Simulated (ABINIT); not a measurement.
InP, space group F-43m: vibrational modes at Γ.

Level of theory: DFT LDA, scalar-relativistic, plane waves, HGH norm-conserving pseudopotentials, in ABINIT 10.8.3. Settings: cutoff 24 Ha, 6×6×6 k-mesh, nonlocal form Legendre, fixed occupations, acoustic sum rule “1”, chneut 1.

The database entry behind the starting cell differs from later determinations by our own check (0.1 to 0.3 % short, probably kX units), so it need not match the best structure at ambient conditions.

No LO-TO term; unit eigenvectors of the mass-weighted matrix, from anaddb's displacements. The modes at Γ (shares of kinetic energy by element, %):

```csv
mode,frequency (cm⁻¹),symmetry,In %,P %
1,0.0,acoustic,79,21
2,0.0,acoustic,79,21
3,0.0,acoustic,79,21
4,311.5,T2,21,79
5,311.5,T2,21,79
6,311.5,T2,21,79
```

Displacements in mode 5 (311.5 cm⁻¹), the largest set to 1:
```
In1  0.00 -0.27  0.00
P2   0.00  1.00  0.00
```

Q: What are the main numbers here, and why do they look so?

2 atoms give 6 modes, of which three are translations at zero and 3 are optical. In the optical mode the centre of mass rests, so P takes the share M(In)/(M(P) + M(In)) = 79 % of the kinetic energy. The highest mode in this list at Γ, 311.5 cm⁻¹, is mostly motion of P (79 % of the kinetic energy).

Measured cost of this study's runs, whether or not they are used above (ABINIT, LDA, InP, 2 atoms, k-mesh 6×6×6, cutoff 24 Ha), on shared hosts:

| run | hardware | wall time |
| --- | --- | --- |
| single point | 2 MPI ranks of AMD EPYC 7B13 (Zen 3) | 5.2 s |
| zone-centre linear response | 2 MPI ranks of AMD EPYC 7B13 (Zen 3) | 8.8 min |
| zone-centre analysis | 1 thread of AMD EPYC 7B13 (Zen 3) | 0.96 s |

Each time is that of one step. Some steps read the files of earlier runs, which need not all be listed here.

[Host names and launcher messages were left out of these logs when they were recorded.]

[Logs are printed without paths, hosts, clocks, repeated set-up lines and the standing remarks that a program may print on its own settings, such as how far it seeks lower states.]

[Hosts, paths, dates, database ids (printed as entryN), source tags and the programs' standing remarks are cut or masked in the printed files.]
